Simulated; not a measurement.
# CeO2: what the settings do to the optical spectrum

Aim: to see which settings the spectrum of CeO2 depends on, and what each costs.

Main program and level: unnamed code; DFT, PBE+U, plane-wave PAW, default files, scalar-relativistic, independent-particle optical response without local fields.

Report form: the programs' logs are mostly left out.

## 1. The structure

It takes space group Fm-3m (No. 225, cubic). Conventional cell: a = 5.407 Å, b = 5.407 Å, c = 5.407 Å, α = 90.00°, β = 90.00°, γ = 90.00°. Ce has 8 O at 2.34 Å nearest. O has 4 Ce at 2.34 Å nearest. Farther neighbours and most contacts between anions are not listed.

Coordinates:

```cif
data_structure
_symmetry_space_group_name_H-M 'P 1'
_symmetry_Int_Tables_number 1
_cell_length_a 3.8235
_cell_length_b 3.8235
_cell_length_c 3.8235
_cell_angle_alpha 60.000
_cell_angle_beta 60.000
_cell_angle_gamma 60.000
_cell_volume 39.53
loop_
_atom_site_label
_atom_site_type_symbol
_atom_site_fract_x
_atom_site_fract_y
_atom_site_fract_z
_atom_site_occupancy
Ce1 Ce 0.00000 0.00000 0.00000 1
O2 O 0.75000 0.75000 0.75000 1
O3 O 0.25000 0.25000 0.25000 1
```

## 2. Spectrum

With the density converged, the vertical transitions are summed over the zone.

Input file input.yaml:

```yaml
crystal:
  lattice:
    - [0.0, 2.70365, 2.70365]
    - [2.70365, 0.0, 2.70365]
    - [2.70365, 2.70365, 0.0]
  atoms:
    - { symbol: Ce, position: [0.0, 0.0, 0.0] }
    - { symbol: O, position: [0.75, 0.75, 0.75] }
    - { symbol: O, position: [0.25, 0.25, 0.25] }
kpoints:
  mp_grid: { grid: [7, 7, 7] }
scf:
  occupations: { method: gaussian, width: 0.02 }
hamiltonian:
  xc: pbe
  pseudopotentials: { kind: paw }
  hubbard: [{ species: Ce, l: f, u_eff: 5 }]
output:
  optics:
    e_range: [0, 40]
    de: 0.05
    sigma: 0.15
    nscf_kmesh: { grid: [10, 10, 10] }
    bands: auto
```

Started as:

```sh
dft run input.yaml --threads 2 --pin off --max-ram 5120MiB --backend cpu --events-out ev --progress --plain --runs-dir out
```

Run time: 20 s. Hardware: 2 threads of Arm Neoverse V1, shared host; peak memory 0.77 GiB; 37 s of CPU time.

Read-outs, printed or worked out from the files:

```
electronic dielectric constant ε∞, mean over x, y and z (by symmetry where fewer were run)                                                          : 6.582
absorption onset, first axis (α over 10⁴ cm⁻¹, or the direct gap if that lies higher)                                                               : 2.576 eV
main peak of Im epsilon, first axis                                                                                                                 : 9.550 eV
centre of weight of the strongest loss peak in the window                                                                                           : 31.92 eV
photocurrent from vertical transitions in a film 500 nm thick on a perfect mirror (two passes), AM1.5G, no front reflection, all carriers collected : 5.290 mA/cm²
least direct gap on the mesh                                                                                                                        : 2.576 eV
bands summed                                                                                                                                        : 60
spectra valid up to                                                                                                                                 : 47.57 eV
program's estimate of the k-sum error in Im epsilon                                                                                                 : 0.16 %
electrons in the f-sum                                                                                                                              : 20.47
```

The Im ε, any direction has structure finer than the step of the table below, so its rows give means over 2 eV, whole bins alone (the curve runs from 0 to 40 eV). Peaks (eV: height): 3.0: 8.84, 6.1: 4.14, 6.9: 5.05, 9.6: 9.24, 11.4: 6.40, 22.2: 2.79, 24.5: 3.10.

The Im ε, any direction by photon energy; means over each step:

photon energy (eV), Im ε, any direction and a bar:
```
        2       1.01 ####
        4       4.81 #######################
        6       3.47 ################
        8       4.70 ######################
       10       6.34 ##############################
       12       3.18 ##############
       14       0.56 ##
       16       0.79 ###
       18       1.21 #####
       20       2.37 ##########
       22       2.48 ###########
       24       2.20 ##########
       26       1.55 ######
       28       0.90 ###
       30       0.50 #
       32       0.34 #
       34       0.31 
       36       0.24 
       38       0.25
```

## 3. Norm-conserving files

Norm-conserving potentials need a higher cutoff and treat the core region otherwise than PAW, so they check the potentials.

This step: DFT, PBE+U, plane waves, norm-conserving files, scalar-relativistic, independent-particle optical response without local fields.

input.yaml, as its differences from that of step 2:

```diff
@@ -15,3 +15,3 @@
   xc: pbe
-  pseudopotentials: { kind: paw }
+  pseudopotentials: { kind: nc }
   hubbard: [{ species: Ce, l: f, u_eff: 5 }]
```

Elapsed: 0.02 s, on 2 threads; peak memory 0.09 GiB.

The run ended with an error.

The program's message: “Error: no pseudopotential record for Ce at <dir> Nothing was run.”

## 4. Functional revpbe

Against the failed run before it, this one has the functional and the potentials changed.

This step: DFT, revPBE+U, plane-wave PAW, default files, scalar-relativistic, independent-particle optical response without local fields.

input.yaml, as its differences from that of step 3:

```diff
@@ -14,4 +14,4 @@
 hamiltonian:
-  xc: pbe
-  pseudopotentials: { kind: nc }
+  xc: revpbe
+  pseudopotentials: { kind: paw }
   hubbard: [{ species: Ce, l: f, u_eff: 5 }]
```

Total energies of two functionals don't compare.

It took 20 s on 2 threads; peak memory 0.77 GiB.

This step gave:

| Property | Result |
| --- | --- |
| electronic dielectric constant ε∞, mean over x, y and z (by symmetry where fewer were run) | 6.544 |
| absorption onset, first axis (α over 10⁴ cm⁻¹, or the direct gap if that lies higher) | 2.582 eV |
| main peak of Im epsilon, first axis | 9.552 eV |
| centre of weight of the strongest loss peak in the window | 31.93 eV |
| photocurrent from vertical transitions in a film 500 nm thick on a perfect mirror (two passes), AM1.5G, no front reflection, all carriers collected | 5.223 mA/cm² |
| least direct gap on the mesh | 2.582 eV |
| spectra valid up to | 47.67 eV |
| electrons in the f-sum | 20.48 |

The Im ε has structure finer than the step of the table below, so its rows give means over 1 eV, whole bins alone (the curve runs from 0 to 40 eV). Peaks (eV: height): base run 3.0: 8.84, 6.1: 4.14, 6.9: 5.05, 9.6: 9.24, 11.4: 6.40, 22.2: 2.79, 24.5: 3.10; functional revpbe 3.0: 8.83, 7.0: 4.97, 9.6: 9.38, 11.3: 6.22, 22.3: 2.83, 24.6: 3.02.

The runs together. Im ε against photon energy; means over each step:

```tsv
photon energy (eV)	base run	functional revpbe
1	0	0
2	0.0132	0.0123
3	5.62	5.59
4	4.26	4.27
5	3.32	3.33
6	3.49	3.37
7	3.48	3.34
8	3.88	3.63
9	8.37	8.43
10	6.10	6.18
11	5.01	5.05
12	2.84	2.84
13	1.06	1.06
14	0.474	0.456
15	0.595	0.534
16	0.843	0.813
17	0.682	0.718
18	1.07	0.982
19	2.25	2.21
20	2.52	2.55
21	2.11	2.15
22	2.54	2.53
23	2.55	2.58
24	2.01	1.96
25	2.04	2.15
26	1.43	1.44
27	1.51	1.52
28	0.776	0.778
29	0.614	0.618
30	0.503	0.499
31	0.407	0.411
32	0.321	0.329
33	0.344	0.347
34	0.321	0.323
35	0.247	0.252
36	0.249	0.249
37	0.217	0.216
38	0.259	0.258
39	0.286	0.285
```

ε∞ goes from 6.58 to 6.54, the least direct gap stays at 2.58 eV, the onset stays at 2.58 eV and the main peak stays at 9.55 eV, at about the same cost.

## 5. Settings drawn wide

The geometry of step 2 again, with the occupations, the smearing width and the search for a lower state changed.

A run with unusual but legal settings.

This step: DFT, PBE+U, plane-wave PAW, default files, scalar-relativistic, independent-particle optical response without local fields.

input.yaml, as its differences from that of step 4:

```diff
@@ -12,5 +12,6 @@
 scf:
-  occupations: { method: gaussian, width: 0.02 }
+  occupations: { method: methfessel_paxton, width: 0.001 }
+  lower_state_search: "off"
 hamiltonian:
-  xc: revpbe
+  xc: pbe
   pseudopotentials: { kind: paw }
```

Wall time 20 s (2 threads); peak memory 0.77 GiB; 38 s of CPU time.

This step gave:

| Quantity | Value |
| --- | --- |
| electronic dielectric constant ε∞, mean over x, y and z (by symmetry where fewer were run) | 6.582 |
| absorption onset, first axis (α over 10⁴ cm⁻¹, or the direct gap if that lies higher) | 2.576 eV |
| main peak of Im epsilon, first axis | 9.550 eV |
| centre of weight of the strongest loss peak in the window | 31.92 eV |
| photocurrent from vertical transitions in a film 500 nm thick on a perfect mirror (two passes), AM1.5G, no front reflection, all carriers collected | 5.290 mA/cm² |
| least direct gap on the mesh | 2.576 eV |
| spectra valid up to | 47.57 eV |
| electrons in the f-sum | 20.47 |

The Im ε has structure finer than the step of the table below, so its rows give means over 1 eV, whole bins alone (the curve runs from 0 to 40 eV). Peaks (eV: height): base run 3.0: 8.84, 6.1: 4.14, 6.9: 5.05, 9.6: 9.24, 11.4: 6.40, 22.2: 2.79, 24.5: 3.10; settings drawn wide 3.0: 8.84, 6.1: 4.14, 6.9: 5.05, 9.6: 9.24, 11.4: 6.40, 22.2: 2.79, 24.5: 3.10.

The runs together. The Im ε by photon energy; means over each step:

```tsv
photon energy (eV)	base run	settings drawn wide
1	0	0
2	0.0132	0.0132
3	5.62	5.62
4	4.26	4.26
5	3.32	3.32
6	3.49	3.49
7	3.48	3.48
8	3.88	3.88
9	8.37	8.37
10	6.10	6.10
11	5.01	5.01
12	2.84	2.84
13	1.06	1.06
14	0.474	0.474
15	0.595	0.595
16	0.843	0.843
17	0.682	0.682
18	1.07	1.07
19	2.25	2.25
20	2.52	2.52
21	2.11	2.11
22	2.54	2.54
23	2.55	2.55
24	2.01	2.01
25	2.04	2.04
26	1.43	1.43
27	1.51	1.51
28	0.776	0.776
29	0.614	0.614
30	0.503	0.503
31	0.407	0.407
32	0.321	0.321
33	0.344	0.344
34	0.321	0.321
35	0.247	0.247
36	0.249	0.249
37	0.217	0.217
38	0.259	0.259
39	0.286	0.286
```

ε∞ stays at 6.58, the least direct gap stays at 2.58 eV, the onset stays at 2.58 eV and the main peak stays at 9.55 eV, at about the same cost.

## 6. Settings drawn wide

A setting or two is moved away from the usual value to see whether the spectrum cares.

This step: DFT, revPBE+U, plane-wave PAW, default files, scalar-relativistic, independent-particle optical response without local fields.

input.yaml, as its differences from that of step 5:

```diff
@@ -12,6 +12,5 @@
 scf:
-  occupations: { method: methfessel_paxton, width: 0.001 }
-  lower_state_search: "off"
+  occupations: { method: gaussian, width: 0.02 }
 hamiltonian:
-  xc: pbe
+  xc: revpbe
   pseudopotentials: { kind: paw }
```

The job ended after 20 s (2 threads; peak memory 0.77 GiB; 38 s of CPU time).

Read-outs, printed or worked out from the files:

```
electronic dielectric constant ε∞, mean over x, y and z (by symmetry where fewer were run)                                                          : 6.544
absorption onset, first axis (α over 10⁴ cm⁻¹, or the direct gap if that lies higher)                                                               : 2.582 eV
main peak of Im epsilon, first axis                                                                                                                 : 9.552 eV
centre of weight of the strongest loss peak in the window                                                                                           : 31.93 eV
photocurrent from vertical transitions in a film 500 nm thick on a perfect mirror (two passes), AM1.5G, no front reflection, all carriers collected : 5.223 mA/cm²
least direct gap on the mesh                                                                                                                        : 2.582 eV
spectra valid up to                                                                                                                                 : 47.67 eV
electrons in the f-sum                                                                                                                              : 20.48
```

The Im ε has structure finer than the step of the table below, so its rows give means over 1 eV, whole bins alone (the curve runs from 0 to 40 eV). Peaks (eV: height): base run 3.0: 8.84, 6.1: 4.14, 6.9: 5.05, 9.6: 9.24, 11.4: 6.40, 22.2: 2.79, 24.5: 3.10; settings drawn wide 3.0: 8.83, 7.0: 4.97, 9.6: 9.38, 11.3: 6.22, 22.3: 2.83, 24.6: 3.02.

The runs together. The Im ε by photon energy; means over each step:

(Unchanged from step 4.)

ε∞ goes from 6.58 to 6.54, the least direct gap stays at 2.58 eV, the onset stays at 2.58 eV and the main peak stays at 9.55 eV, at about the same cost.

## 7. The ladder

Missteps, static runs and runs along another axis are left out of this table.

Times are for 2 threads of Arm Neoverse V1, shared host. Results by setting:

```tsv
no.	run	electronic dielectric constant ε∞, mean over x, y and z (by symmetry where fewer were run)	absorption onset, first axis (α over 10⁴ cm⁻¹, or the direct gap if that lies higher) (eV)	centre of weight of the strongest loss peak in the window (eV)	time	memory (GiB)
1	spectrum	6.582	2.576	31.92	20 s	0.77
2	functional revpbe	6.544	2.582	31.93	20 s	0.77
3	settings drawn wide	6.582	2.576	31.92	20 s	0.77
4	settings drawn wide	6.544	2.582	31.93	20 s	0.77
```

## 8. What came out

```json
{
 "electronic dielectric constant ε∞, mean over x, y and z (by symmetry where fewer were run) (independent particles)": "6.58",
 "absorption onset, first axis (α over 10⁴ cm⁻¹, or the direct gap if that lies higher)": "2.58 eV",
 "main peak of Im epsilon, first axis": "9.55 eV",
 "centre of weight of the strongest loss peak in the window, first axis": "31.9 eV",
 "photocurrent from vertical transitions in a film 500 nm thick on a perfect mirror (two passes), AM1.5G, no front reflection, all carriers collected": "5.29 mA/cm²"
}
```

What this shows: ε∞ changes by under 1 % in “functional revpbe”, “settings drawn wide” and “settings drawn wide”. Lines 0.15 eV wide carry a tail of absorption under the direct gap, past the threshold already at 2.51 eV. Excitons and phonon-assisted transitions are missing, and so are local fields. In the base run ε includes the program's bounded estimate of what the bands above those summed add. Spin-orbit coupling is left out although heavy atoms are present. Besides steps told in other documents, this task had 1 step that the program refused or didn't finish; those not told in a step above aren't shown.

[Logs are printed without paths, hosts, clocks, repeated set-up lines and the standing remarks that a program may print on its own settings, such as how far it seeks lower states.]

[Hosts, paths, dates, database ids (printed as entryN), source tags and the programs' standing remarks are cut or masked in the printed files.]
